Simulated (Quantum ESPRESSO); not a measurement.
**Monolayer HfNCl, strain +1 %: surface electronic structure**

Aim: the bands that angle-resolved photoemission would see on monolayer HfNCl, strain +1 %, and the vacuum level. Spin–orbit coupling is left out of the bands unless a step names it.

Program: Quantum ESPRESSO 7.5. Level of theory: DFT, PBEsol, plane waves, ultrasoft GBRV pseudopotentials, scalar-relativistic. Results are calculated unless marked as measured.

**1. The structure**

The cell holds 6 atoms: 2 Cl, 2 Hf and 2 N. Cell: a = 3.600 Å, b = 3.600 Å, c = 21.205 Å, α = 90.0°, β = 90.0°, γ = 120.0°. It derives from HfNCl. How the cell was made: sheets cut from a layered crystal; 1 sheet; biaxial strain (%): 1. Regions: L1, 1 atom (1 Cl); L2, 2 atoms (1 N and 1 Hf); L3, 2 atoms (1 Hf and 1 N); rest, 1 atom (1 Cl). Vacuum lies along c.

**2. Relaxation**

The cut or typed positions aren't at rest, and spectra shift with geometry, so the relaxation comes first. A dispersion term is on.

Contents of relax.in:

```
&control
  calculation = 'relax'
  prefix = 'pes'
  outdir = './tmp'
  pseudo_dir = './pp'
  tprnfor = .true.
  nstep = 45
  forc_conv_thr = 0.00117
/
&system
  ibrav = 0
  nat = 6
  ntyp = 3
  ecutwfc = 40.0
  ecutrho = 200.0
  occupations = 'smearing'
  nbnd = 32
  smearing = 'fd'
  degauss = 0.00147
  vdw_corr = 'dft-d3'
  dftd3_version = 4
/
&electrons
  conv_thr = 3.6e-08
  mixing_beta = 0.3
  electron_maxstep = 120
  mixing_mode = 'local-TF'
/
&ions
/
ATOMIC_SPECIES
Cl 35.4500 cl_pbesol_v1.4.uspp.F.UPF
Hf 178.4900 hf_pbesol_v1.uspp.F.UPF
N 14.0070 n_pbesol_v1.2.uspp.F.UPF
CELL_PARAMETERS angstrom
 3.600232766 0.000000000 0.000000000
 -1.800116382 3.117893034 0.000000000
 0.000000000 0.000000000 21.205206775
ATOMIC_POSITIONS crystal
Cl 0.333333333 0.666666667 0.646313281
Hf 0.666666667 0.333333333 0.561207377
N 0.000000000 0.000000000 0.540272788
N 0.666666667 0.333333333 0.459727212
Hf 0.000000000 0.000000000 0.438792623
Cl 0.333333333 0.666666667 0.353686719
K_POINTS automatic
6 6 1 0 0 0
```

Command:

```console
$ OMP_NUM_THREADS=1 mpirun -n 4 pw.x -nk 4 -in relax.in > relax.out
```

Log:

```text
Program PWSCF v.7.5 starts

     This program is part of the open-source Quantum ESPRESSO suite
     for quantum simulation of materials; please cite
         "P. Giannozzi et al., J. Phys.:Condens. Matter 21 395502 (2009);
         "P. Giannozzi et al., J. Phys.:Condens. Matter 29 465901 (2017);
         "P. Giannozzi et al., J. Chem. Phys. 152 154105 (2020);
          URL
     in publications or presentations arising from this work. More details at

     Parallel version (MPI & OpenMP), running on       4 processor cores
     Number of MPI processes:                 4
     Threads/MPI process:                     1

     MPI processes distributed on     1 nodes
     61685 MiB available memory on the printing compute node when the environment starts

     Current dimensions of program PWSCF are:
     Max number of different atomic species (ntypx) = 10
     Max number of k-points (npk) =  40000
     Max angular momentum in pseudopotentials (lmaxx) =  4
     Message from routine setup:
     using ibrav=0 with symmetry is DISCOURAGED, use correct ibrav instead

     K-points division:     npool     =       4
     Subspace diagonalization in iterative solution of the eigenvalue problem:
     a serial algorithm will be used

     G-vector sticks info
     --------------------
     sticks:   dense  smooth     PW     G-vecs:    dense   smooth      PW
     Sum         649     511    151                76813    54995    9047

     Using Slab Decomposition

     bravais-lattice index     =            0
     lattice parameter (alat)  =       6.8035  a.u.
     unit-cell volume          =    1606.3157 (a.u.)^3
     number of atoms/cell      =            6
     number of atomic types    =            3
     number of electrons       =        48.00
     number of Kohn-Sham states=           32
     kinetic-energy cutoff     =      40.0000  Ry
     charge density cutoff     =     200.0000  Ry
     scf convergence threshold =      3.6E-08
     mixing beta               =       0.3000
     number of iterations used =            8  local-TF  mixing
     energy convergence thresh.=      1.0E-04
     force convergence thresh. =      1.2E-03
     Exchange-correlation= SLA  PW   PSX  PSC
                           (   1   4  10   8   0   0   0)
     nstep                     =           45

     celldm(1)=   6.803454  celldm(2)=   0.000000  celldm(3)=   0.000000
     celldm(4)=   0.000000  celldm(5)=   0.000000  celldm(6)=   0.000000

     crystal axes: (cart. coord. in units of alat)
               a(1) = (   1.000000   0.000000   0.000000 )
               a(2) = (  -0.500000   0.866025   0.000000 )
               a(3) = (   0.000000   0.000000   5.889954 )

     reciprocal axes: (cart. coord. in units 2 pi/alat)
               b(1) = (  1.000000  0.577350 -0.000000 )
               b(2) = (  0.000000  1.154701  0.000000 )
               b(3) = (  0.000000 -0.000000  0.169781 )

     PseudoPot. # 1 for Cl read from file:
     ./pp/cl_pbesol_v1.4.uspp.F.UPF
     Pseudo is Ultrasoft + core correction, Zval =  7.0
     Generated by new atomic code, or converted to UPF format
     Using radial grid of  909 points,  6 beta functions with:
                l(1) =   0
                l(2) =   0
                l(3) =   1
                l(4) =   1
                l(5) =   2
                l(6) =   2
     Q(r) pseudized with  8 coefficients,  rinner =    1.300   1.300   1.300
                                                       1.300   1.300

     PseudoPot. # 2 for Hf read from file:
     ./pp/hf_pbesol_v1.uspp.F.UPF
     Pseudo is Ultrasoft + core correction, Zval = 12.0
     Generated by new atomic code, or converted to UPF format
     Using radial grid of  921 points,  8 beta functions with:
                l(1) =   0
                l(2) =   0
                l(3) =   0
                l(4) =   1
                l(5) =   1
                l(6) =   2
                l(7) =   2
                l(8) =   3
     Q(r) pseudized with  6 coefficients,  rinner =    1.200   1.200   1.200
                                                       1.200   1.200   1.200
                                                       1.200

     PseudoPot. # 3 for N  read from file:
     ./pp/n_pbesol_v1.2.uspp.F.UPF
     Pseudo is Ultrasoft + core correction, Zval =  5.0
     Generated by new atomic code, or converted to UPF format
     Using radial grid of  729 points,  4 beta functions with:
                l(1) =   0
                l(2) =   0
                l(3) =   1
                l(4) =   1
     Q(r) pseudized with  8 coefficients,  rinner =    0.900   0.900   0.900

     atomic species   valence    mass     pseudopotential
     Cl                7.00    35.45000     Cl( 1.00)
     Hf               12.00   178.49000     Hf( 1.00)
     N                 5.00    14.00700     N ( 1.00)

     12 Sym. Ops., with inversion, found ( 6 have fractional translation)

   Cartesian axes

     site n.     atom                  positions (alat units)
         1        Cl     tau(   1) = (  -0.0000000   0.5773503   3.8067557  )
         2        Hf     tau(   2) = (   0.5000000   0.2886751   3.3054859  )
         3        N      tau(   3) = (   0.0000000   0.0000000   3.1821821  )
         4        N      tau(   4) = (   0.5000000   0.2886751   2.7077723  )
         5        Hf     tau(   5) = (   0.0000000   0.0000000   2.5844685  )
         6        Cl     tau(   6) = (  -0.0000000   0.5773503   2.0831986  )

     --------------------------------------------
     DFT-D3 Dispersion Correction (3-body terms):
     --------------------------------------------
       Reference C6 values for interpolation:

         atom   Coordination number   C6
         N          0.000            50.54
         N          0.994            44.25
         N          2.014            39.35
         N          2.990            31.16
         Cl         0.000           184.69
         Cl         0.997           180.80
         Hf         0.000          2882.48
         Hf         1.925          1560.77
         Hf         3.884           841.95

       Values used:

         atom   Coordination number  R0_AB[au]  C6      C8
         Cl         2.899            2.933    180.80   7543.49
         Hf        12.690            4.011    841.95 170130.07
         N          4.091            2.478     31.16    687.49
         N          4.091            2.478     31.16    687.49
         Hf        12.690            4.011    841.95 170130.07
         Cl         2.899            2.933    180.80   7543.49

         Molecular C6 ( Ry / a.u.^6 ) =      9120.54

[...]
Gradient error          =      1.3E-03 Ry/Bohr

     number of scf cycles    =   7
     number of bfgs steps    =   6

     energy             old  =    -424.6005776058 Ry
     energy             new  =    -424.6005910328 Ry

     CASE: energy            _new < energy            _old

     new trust radius        =       0.0018687521 bohr
     new conv_thr            =       0.0000000004 Ry

ATOMIC_POSITIONS (crystal)
[...]
Hf               0.0000000000       -0.0000000000        0.4400519789
Cl               0.3333333330        0.6666666670        0.3569644247

     XML data file
     NEW-OLD atomic charge density approx. for the potential

     Check: negative core charge=   -0.000016

[...]
per-process dynamical memory:    97.6 Mb

     Self-consistent Calculation

[...]
Threshold (ethr) on eigenvalues was too large:
     Diagonalizing with lowered threshold

[...]
total energy              =    -424.60059611 Ry
[...]
iteration #  4     ecut=    40.00 Ry     beta= 0.30
     Davidson diagonalization with overlap
     ethr =  3.52E-10,  avg # of iterations =  2.0

[...]
total cpu time spent up to now is      229.6 secs

     total energy              =    -424.60059612 Ry
     estimated scf accuracy    <       0.00000011 Ry

     iteration #  5     ecut=    40.00 Ry     beta= 0.30
     Davidson diagonalization with overlap
     ethr =  2.37E-10,  avg # of iterations =  1.0

     negative rho (up, down):  2.615E-01 0.000E+00

     total cpu time spent up to now is      231.4 secs

     total energy              =    -424.60059610 Ry
     estimated scf accuracy    <       0.00000005 Ry

     iteration #  6     ecut=    40.00 Ry     beta= 0.30
     Davidson diagonalization with overlap
     ethr =  1.13E-10,  avg # of iterations =  3.6

     negative rho (up, down):  2.615E-01 0.000E+00

     total cpu time spent up to now is      233.4 secs

     total energy              =    -424.60059611 Ry
     estimated scf accuracy    <       0.00000005 Ry

     iteration #  7     ecut=    40.00 Ry     beta= 0.30
     Davidson diagonalization with overlap
     ethr =  1.00E-10,  avg # of iterations =  2.0

     negative rho (up, down):  2.615E-01 0.000E+00

     total cpu time spent up to now is      235.3 secs

     total energy              =    -424.60059611 Ry
     estimated scf accuracy    <          2.7E-09 Ry

     iteration #  8     ecut=    40.00 Ry     beta= 0.30
     Davidson diagonalization with overlap
     ethr =  5.57E-12,  avg # of iterations =  4.0

     negative rho (up, down):  2.615E-01 0.000E+00

     total cpu time spent up to now is      238.1 secs

     total energy              =    -424.60059611 Ry
     estimated scf accuracy    <          1.2E-09 Ry

     iteration #  9     ecut=    40.00 Ry     beta= 0.30
     Davidson diagonalization with overlap
     ethr =  2.40E-12,  avg # of iterations =  2.9

     negative rho (up, down):  2.615E-01 0.000E+00

     total cpu time spent up to now is      240.1 secs

     total energy              =    -424.60059611 Ry
     estimated scf accuracy    <          6.4E-10 Ry

     iteration # 10     ecut=    40.00 Ry     beta= 0.30
     Davidson diagonalization with overlap
     ethr =  1.34E-12,  avg # of iterations =  2.0

     negative rho (up, down):  2.615E-01 0.000E+00

     total cpu time spent up to now is      242.0 secs

     total energy              =    -424.60059611 Ry
     estimated scf accuracy    <          4.5E-10 Ry

     iteration # 11     ecut=    40.00 Ry     beta= 0.30
     Davidson diagonalization with overlap
     ethr =  9.28E-13,  avg # of iterations =  1.0

     negative rho (up, down):  2.615E-01 0.000E+00

     total cpu time spent up to now is      243.3 secs

     End of self-consistent calculation

          k = 0.0000 0.0000 0.0000 (  6813 PWs)   bands (ev):

[...]
k = 0.0000 0.1925 0.0000 (  6826 PWs)   bands (ev):

[...]
k = 0.0000 0.3849 0.0000 (  6884 PWs)   bands (ev):

[...]
k = 0.0000-0.5774 0.0000 (  6890 PWs)   bands (ev):

[...]
k = 0.1667 0.2887 0.0000 (  6855 PWs)   bands (ev):

[...]
k = 0.1667 0.4811 0.0000 (  6872 PWs)   bands (ev):

   -61.0908 -61.0832 -30.0765 -30.0518 -29.8860 -29.7954 -29.7587 -29.7236
   -14.5668 -14.5552 -12.8352 -12.4380  -5.2955  -4.2873  -4.1763  -3.9640
    -3.5241  -3.4444  -3.0918  -2.4929  -2.0601  -1.7976  -1.0713  -0.6549
     2.6708   3.9556   4.7347   5.0446   5.3669   5.7170   6.2095   6.5873

          k = 0.3333 0.5774 0.0000 (  6885 PWs)   bands (ev):

   -61.0859 -61.0859 -30.0526 -30.0526 -29.9474 -29.8194 -29.7486 -29.7486
   -14.4984 -14.4958 -12.5389 -12.5389  -4.7877  -4.7877  -4.0221  -3.8856
    -3.8856  -3.3465  -3.2672  -2.4531  -2.4531  -1.5311  -1.5311  -0.3166
     2.0401   3.4116   5.2301   5.2301   5.5952   5.9750   6.5469   6.5469

     the Fermi energy is     0.4035 ev

!    total energy              =    -424.60059611 Ry
     estimated scf accuracy    <          3.5E-10 Ry
     smearing contrib. (-TS)   =       0.00000000 Ry
     internal energy E=F+TS    =    -424.60059611 Ry

     The total energy is F=E-TS. E is the sum of the following terms:
     one-electron contribution =   -2276.42786320 Ry
     hartree contribution      =    1142.97174534 Ry
     xc contribution           =    -180.20425289 Ry
     ewald contribution        =     889.14226249 Ry
     DFT-D3 Dispersion         =      -0.08248785 Ry

     convergence has been achieved in  11 iterations

     negative rho (up, down):  2.615E-01 0.000E+00

     Forces acting on atoms (cartesian axes, Ry/au):

     atom    1 type  1   force =     0.00000000    0.00000000    0.00012027
     atom    2 type  2   force =     0.00000000    0.00000000    0.00009149
     atom    3 type  3   force =     0.00000000   -0.00000000   -0.00033134
     atom    4 type  3   force =     0.00000000    0.00000000    0.00033134
     atom    5 type  2   force =    -0.00000000   -0.00000000   -0.00009149
     atom    6 type  1   force =     0.00000000    0.00000000   -0.00012027

     Total force =     0.000515     Total SCF correction =     0.000043
     Energy error            =      5.1E-06 Ry
     Gradient error          =      3.3E-04 Ry/Bohr

     bfgs converged in   8 scf cycles and   7 bfgs steps
     (criteria: energy <  1.0E-04 Ry, force <  1.2E-03 Ry/Bohr)

     End of BFGS Geometry Optimization

     Final energy             =    -424.6005961135 Ry

     File ./tmp/pes.bfgs deleted, as requested
Begin final coordinates

ATOMIC_POSITIONS (crystal)
Cl               0.3333333330        0.6666666670        0.6430355753
Hf               0.6666666670        0.3333333330        0.5599480211
N               -0.0000000000       -0.0000000000        0.5400570769
N                0.6666666670        0.3333333330        0.4599429231
Hf               0.0000000000       -0.0000000000        0.4400519789
Cl               0.3333333330        0.6666666670        0.3569644247
End final coordinates

     XML data file, charge density, pseudopotentials, collected wavefunctions

     Called by init_run:

     Called by electrons:

     Called by c_bands:

     Called by *egterg:

     Called by h_psi:
                                        0.00s GPU  (     836 calls)

     General routines

     Parallel routines

=------------------------------------------------------------------------------=
   JOB DONE.
=------------------------------------------------------------------------------=
Note: The following floating-point exceptions are signalling: IEEE_UNDERFLOW_FLAG IEEE_DENORMAL
Note: The following floating-point exceptions are signalling: IEEE_UNDERFLOW_FLAG IEEE_DENORMAL
Note: The following floating-point exceptions are signalling: IEEE_UNDERFLOW_FLAG IEEE_DENORMAL
Note: The following floating-point exceptions are signalling: IEEE_UNDERFLOW_FLAG IEEE_DENORMAL
```

It took 4.1 min on 4 MPI ranks of Intel Xeon at 2.70GHz, shared host.

The steps of the relaxation:

```csv
step,energy less that of the first step (eV),largest force (eV/Å)
1,0.0000,0.3221
2,-0.0064,0.3081
3,-0.0117,0.2819
4,-0.0180,0.2353
5,-0.0247,0.1572
6,-0.0290,0.0568
7,-0.0292,0.0328
8,-0.0292,0.0085
```

The atoms that moved most (Å):

```csv
atom,dx,dy,dz,length
Cl6,0.000,0.000,0.070,0.070
Cl1,0.000,0.000,-0.070,0.070
Hf2,0.000,0.000,-0.027,0.027
Hf5,0.000,0.000,0.027,0.027
```

A gap read on the k-mesh alone can miss the band edges.

This step gave:

```yaml
free_energy: -5776.9854 eV
fermi_energy: 0.4035 eV
gap_on_the_k_mesh: 2.357 eV
```

The relaxation ends 4.9 meV an atom lower, with a largest force of 0.0085 eV/Å.

[end of part 1 of 3]

[Logs are printed without paths, hosts, clocks, repeated set-up lines and the standing remarks that a program may print on its own settings, such as how far it seeks lower states.]

[Hosts, paths, dates, database ids (printed as entryN), source tags and the programs' standing remarks are cut or masked in the printed files.]

[Maps of the electrostatic potential energy from the unnamed code leave out the sawtooth potential of an applied field or a dipole correction, so their vacuum need not be flat; work functions include it.]
